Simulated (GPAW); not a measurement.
# Quasiparticle gap of LiHF₂ from band-edge self-energies, with a plasmon-pole test

## What is wanted

Lithium bifluoride, LiHF₂, can form where lithium fluoride meets hydrogen fluoride. Anyone judging it as an insulating layer needs the energy to create a separated electron and hole. An LDA gap is a difference of Kohn-Sham levels and generally falls short of that energy. This memo follows the correction through G₀W₀ and asks whether a single-pole model of the screening is good enough for it.

The crystal is the R-3m phase, with linear F–H–F units along the threefold axis joining layers of lithium.

## From the quasiparticle equation to the level shift

An added electron or hole obeys

[T + V_ext + V_H + Σ(E)] ψ = E ψ

where Σ is the non-local, energy-dependent self-energy. The Kohn-Sham equation has V^xc in its place, with orbital φ and level ε. The first approximation is ψ ≈ φ. Projecting both equations on φ and subtracting gives

E = ε + ⟨φ|Σ(E) − V^xc|φ⟩

Only the real part is kept. The unknown E stands on both sides, so Σ is expanded to first order about ε, with slope Σ′:

(E − ε)(1 − Σ′) = ⟨Σ(ε) − V^xc⟩ ≡ Δ

E = ε + ZΔ, Z = 1/(1 − Σ′)

In the GW approximation, vertex corrections are dropped. For state n, with ∑ denoting a sum,

Σ_n(E) = (i/2π) ∑_m ∫ dω e^(iωη) W_nm(ω) / (E + ω − ε_m ∓ iη)

The upper sign holds for occupied m, the lower for empty m, and W_nm = ⟨nm|W|mn⟩. Split W into the bare Coulomb interaction v and a screening part. For v, closing the contour in the upper half-plane catches only the occupied poles:

Σ^x_n = −∑_(m occupied) ⟨nm|v|mn⟩

Each Fourier component of the screening part is modelled by one pole:

W_s(ω) = A_s [1/(ω − ω_s + iη) − 1/(ω + ω_s − iη)]

The Godby-Needs scheme fixes A_s and ω_s from the computed values at ω = 0 and at one imaginary frequency iu:

R = W_s(0)/W_s(iu) = 1 + u²/ω_s²

ω_s = u/√(R − 1), A_s = −ω_s W_s(0)/2

In the frequency integral, terms whose two poles lie in the same half-plane vanish. The others give

Σ^c_n(E) = ∑_s [∑_(m occupied) a_ms/(E − ε_m + ω_s) + ∑_(m empty) a_ms/(E − ε_m − ω_s)]

where a_ms is A_s times the orbital matrix elements. For positive weights, every term falls with E away from its pole. Hence Σ′ < 0 and 0 < Z < 1.

## Inputs

| quantity | symbol | value | unit | origin |
| --- | --- | --- | --- | --- |
| origin of the cell | cell | relaxed in the database | – | structure |
| k-point mesh of the calculation | k | 6×6×6 | – | setting of the run |
| bands in the sums | N_b | 50 | – | setting of the run |
| cutoff of the screening | E^χ | 78.0 | eV | setting of the run |
| frequency treatment | ω | Godby-Needs plasmon pole | – | setting of the run |
| k-point of the valence-band top (fractional) | k_v | (0.5, 0.5, 0.5) | – | computed [1] |
| Kohn-Sham level, valence-band top | ε_v | −2.427 | eV | computed [1] |
| exchange self-energy, valence-band top | Σ^x_v | −32.244 | eV | computed [1] |
| correlation self-energy at the Kohn-Sham level, valence-band top | Σ^c_v | 4.793 | eV | computed [1] |
| exchange-correlation potential, valence-band top | V^xc_v | −24.504 | eV | computed [1] |
| renormalisation factor, valence-band top | Z_v | 0.833 | – | computed [1] |
| k-point of the conduction-band bottom (fractional) | k_c | (0, 0, 0) | – | computed [1] |
| Kohn-Sham level, conduction-band bottom | ε_c | 5.629 | eV | computed [1] |
| exchange self-energy, conduction-band bottom | Σ^x_c | −6.792 | eV | computed [1] |
| correlation self-energy at the Kohn-Sham level, conduction-band bottom | Σ^c_c | −2.739 | eV | computed [1] |
| exchange-correlation potential, conduction-band bottom | V^xc_c | −11.871 | eV | computed [1] |
| renormalisation factor, conduction-band bottom | Z_c | 0.900 | – | computed [1] |

[1] Computed: GPAW 26.7.0, G0W0 on LDA, plane waves, PAW.

The valence top and conduction bottom lie at different k-points, so the gap on this mesh is indirect. The zero of the potential is arbitrary, and only level differences matter below.

## Working the gap

The Kohn-Sham gap is

E_g^KS = ε_c − ε_v = 5.629 − (−2.427) = 8.056 eV

The unrenormalised corrections follow from Δ = Σ^x + Σ^c − V^xc:

Δ_v = −32.244 + 4.793 − (−24.504) = −2.947 eV

Δ_c = −6.792 − 2.739 − (−11.871) = 2.340 eV

The valence edge moves down and the conduction edge up. With the renormalisation factors, the gap opens by

δE_g = Z_c Δ_c − Z_v Δ_v = 0.900 × 2.340 − 0.833 × (−2.947) = 4.561 eV

E_g^GW = E_g^KS + δE_g = 8.056 + 4.561 = 12.62 eV

To see the part played by screening, replace V^xc by bare exchange alone, still with the LDA orbitals:

E_g^x = E_g^KS + (Σ^x_c − V^xc_c) − (Σ^x_v − V^xc_v)

E_g^x = 8.056 + (−6.792 + 11.871) − (−32.244 + 24.504) = 20.88 eV

The share of this exchange opening that survives is

f = δE_g/(E_g^x − E_g^KS) = 4.561/(20.88 − 8.056) = 0.356

Correlation evaluated at the Kohn-Sham levels closes the gap by 4.793 + 2.739 = 7.532 eV. The energy dependence of Σ closes it further. At the valence edge its slope is

Σ′_v = 1 − 1/Z_v = 1 − 1/0.833 = −0.200

Setting Z to one at both edges would give

E_g^(Z=1) = E_g^KS + Δ_c − Δ_v = 8.056 + 2.340 + 2.947 = 13.34 eV

Renormalisation therefore lowers the gap from 13.34 to 12.62 eV, by roughly 0.7 eV, too much to neglect.

For a denser band path, the same opening can be added to the Kohn-Sham gap found there. This scissors step assumes that the corrections vary little between the mesh points and the true band edges.

## The answer and its doubt

| quantity | this estimate | held against | unit | estimate less reference |
| --- | --- | --- | --- | --- |
| gap on the mesh, against the same calculation with full frequency dependence | 12.62 | 12.61 (a) | eV | +0.010 |

(a) Full calculation, as in [1].

The plasmon-pole gap is higher by about 0.01 eV. The full calculation shows that this small difference arises almost wholly at the valence edge. The reference is a fuller calculation, not a measurement. It replaces the pole model by the full frequency dependence but shares the LDA starting point, the mesh and the limited basis. The agreement therefore supports the pole model for this gap; it does not give 12.62 eV an accuracy of 0.01 eV against experiment.

Of the errors that both calculations share, the LDA starting point probably makes the gap too small. The LDA gap puts the electronic excitations too low in energy, which makes the crystal too easy to polarise and the screening too strong. This sign is argued from the theory.

The limited basis has no such clear sign. The sum over empty states is cut off, at 50 bands in all. With the screening held fixed, the missing high states would add negative terms to Σ^c at both edges. If these lower the compact fluorine 2p states at the valence top more than the spread-out conduction state, the gap widens. But the same missing states also belong in the screening itself. There they make the crystal easier to polarise, which tends to narrow the gap. The argument does not say which effect wins. Runs with other numbers of bands, screening cutoffs and k-meshes, and an extrapolation to the basis limit, were made for this crystal but are left out of this memo. Its tables therefore give no error size for the basis or the mesh. The data sets, not built for high empty states, limit the accuracy further.

Lattice motion acts against the error of the LDA starting point. Zero-point vibration, with hydrogen as the lightest partner, commonly narrows the gap of such a light ionic crystal.

For design work, 12.6 eV is a computed fixed-lattice gap for separated carriers at the stated basis and mesh, not a value at the basis limit. It is not the optical absorption edge: an electron and hole bound as an exciton can be created at lower energy. Nor does the gap alone fix the barrier at a contact, which also needs the alignment of the bands.

## What would do better

The first step is to set the runs left out here beside this one, and to see how the gap moves with the bands and screening cutoff and with the k-mesh. An extrapolation to the basis limit can be used only if its points follow the fitted law; otherwise larger bases are needed. Updating the energies in G and W would then test the LDA starting point, and an electron-phonon calculation would supply the vibrational shift. Photoemission combined with inverse photoemission, with charging controlled, would measure the separated-carrier gap. An ultraviolet absorption edge needs an exciton calculation before it can be compared.

## What the hit says about LiHF₂

LiHF₂ is an sp-bonded insulator with no partly filled d or f shell, and its wide gap leaves no low-lying interband transitions. Its screening response is therefore concentrated at energies well above the gap. Seen from the band edges, the denominators in Σ^c are large, and the fine structure of the response is averaged out. This is the argued reason why one pole per component suffices here. The screening itself is far from weak in its effect: it and the energy dependence of Σ together remove nearly two thirds of the opening that bare exchange would give. The gap depends strongly on how much the electrons screen, and very little on the detailed spectrum with which they do it.

Wall times in the study that this comes from, which may hold more runs than are used here (GPAW, LDA, LiHF2, 4 atoms, cutoff 600 eV), all on 4 MPI ranks of Arm Neoverse V1, shared host:

| run | k-mesh | bands | screening cutoff | frequencies | wall time |
| --- | --- | --- | --- | --- | --- |
| SCF | 10×10×10 | – | – | – | 24 s |
| bands | – | – | – | – | 12 s |
| states at fixed density | 6×6×6 | 119 | – | – | 25 s |
| G0W0 | 6×6×6 | 18 | 39 eV | plasmon pole | 65 s |
| G0W0 | 6×6×6 | 50 | 78 eV | plasmon pole | 3.3 min |
| G0W0 | 6×6×6 | – | 130 eV | plasmon pole | 9.7 min |
| G0W0 | 6×6×6 | 50 | 78 eV | full frequency | 4.4 min |
| states at fixed density | 4×4×4 | 60 | – | – | 19 s |
| G0W0 | 4×4×4 | 50 | 78 eV | plasmon pole | 28 s |

Each time is that of one step. Some steps read the files of earlier runs, which need not all be listed here.

[Starting structures of one or more of these runs were taken from the Materials Project.]
